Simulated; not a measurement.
Rows from a G0W0 calculation on BrNO (P2_1/c) (G0W0 on PBE with a share 0.6 of screened exact exchange (omega 0.2078 1/A), plane waves, PAW; PAW set soft_1; 2×2×2 mesh, 1002 empty bands, screening to 140 eV, PAW set soft_1 files), in eV. Spin-orbit coupling is left out.

```tsv
row	k	band	start	Σx	Σc at the solution	Vxc
A	Γ	c3	3.555	-11.548	-3.437	-15.440
B	Γ	c2	3.482	-10.749	-3.708	-14.781
C	Γ	v1	-0.994	-19.800	1.586	-18.257
D	Γ	v3	-1.353	-19.524	1.529	-18.049
E	Γ	v2	-1.140	-19.669	1.538	-18.160
F	Γ	c1	3.171	-11.277	-3.556	-15.263
```

**Question.** Give the quasiparticle energies and the shift of each level.

The quasiparticle equation reads E = start + Σx + Σc(E) − Vxc.

```tsv
row	E (eV)	shift (eV)
A	4.010	+0.455
B	3.806	+0.324
C	-0.951	+0.043
D	-1.300	+0.053
E	-1.110	+0.029
F	3.601	+0.430
```

The gap over the computed points goes from 4.17 eV to 4.55 eV.

Limits: not at the basis limit; no spin-orbit coupling; coarse k mesh.

Cost of the run (G0W0, PBE-type hybrid, BrNO, 12 atoms, k-mesh 2×2×2, cutoff 420 eV, 1002 empty bands, screening cutoff 140 eV, contour deformation): 2.7 min of wall time on 1 × NVIDIA H100 80GB HBM3 (shared by up to 6 runs) with 2 threads of AMD EPYC 7R13 (Zen 3), shared host.

[Paths, hosts, dates, memory and timing lines, banners, echoed tables and standing remarks are left out of the program output.]

[Logs are printed without paths, hosts, clocks, repeated set-up lines and the standing remarks that a program may print on its own settings, such as how far it seeks lower states.]

[Runs of the session that timed out or met a known fault of the program may be left out.]

[Cells called generated may have been cut or substituted from an entry of the Crystallography Open Database or the Materials Project.]

[Hosts, paths, dates, database ids (printed as entryN), source tags and the programs' standing remarks are cut or masked in the printed files.]
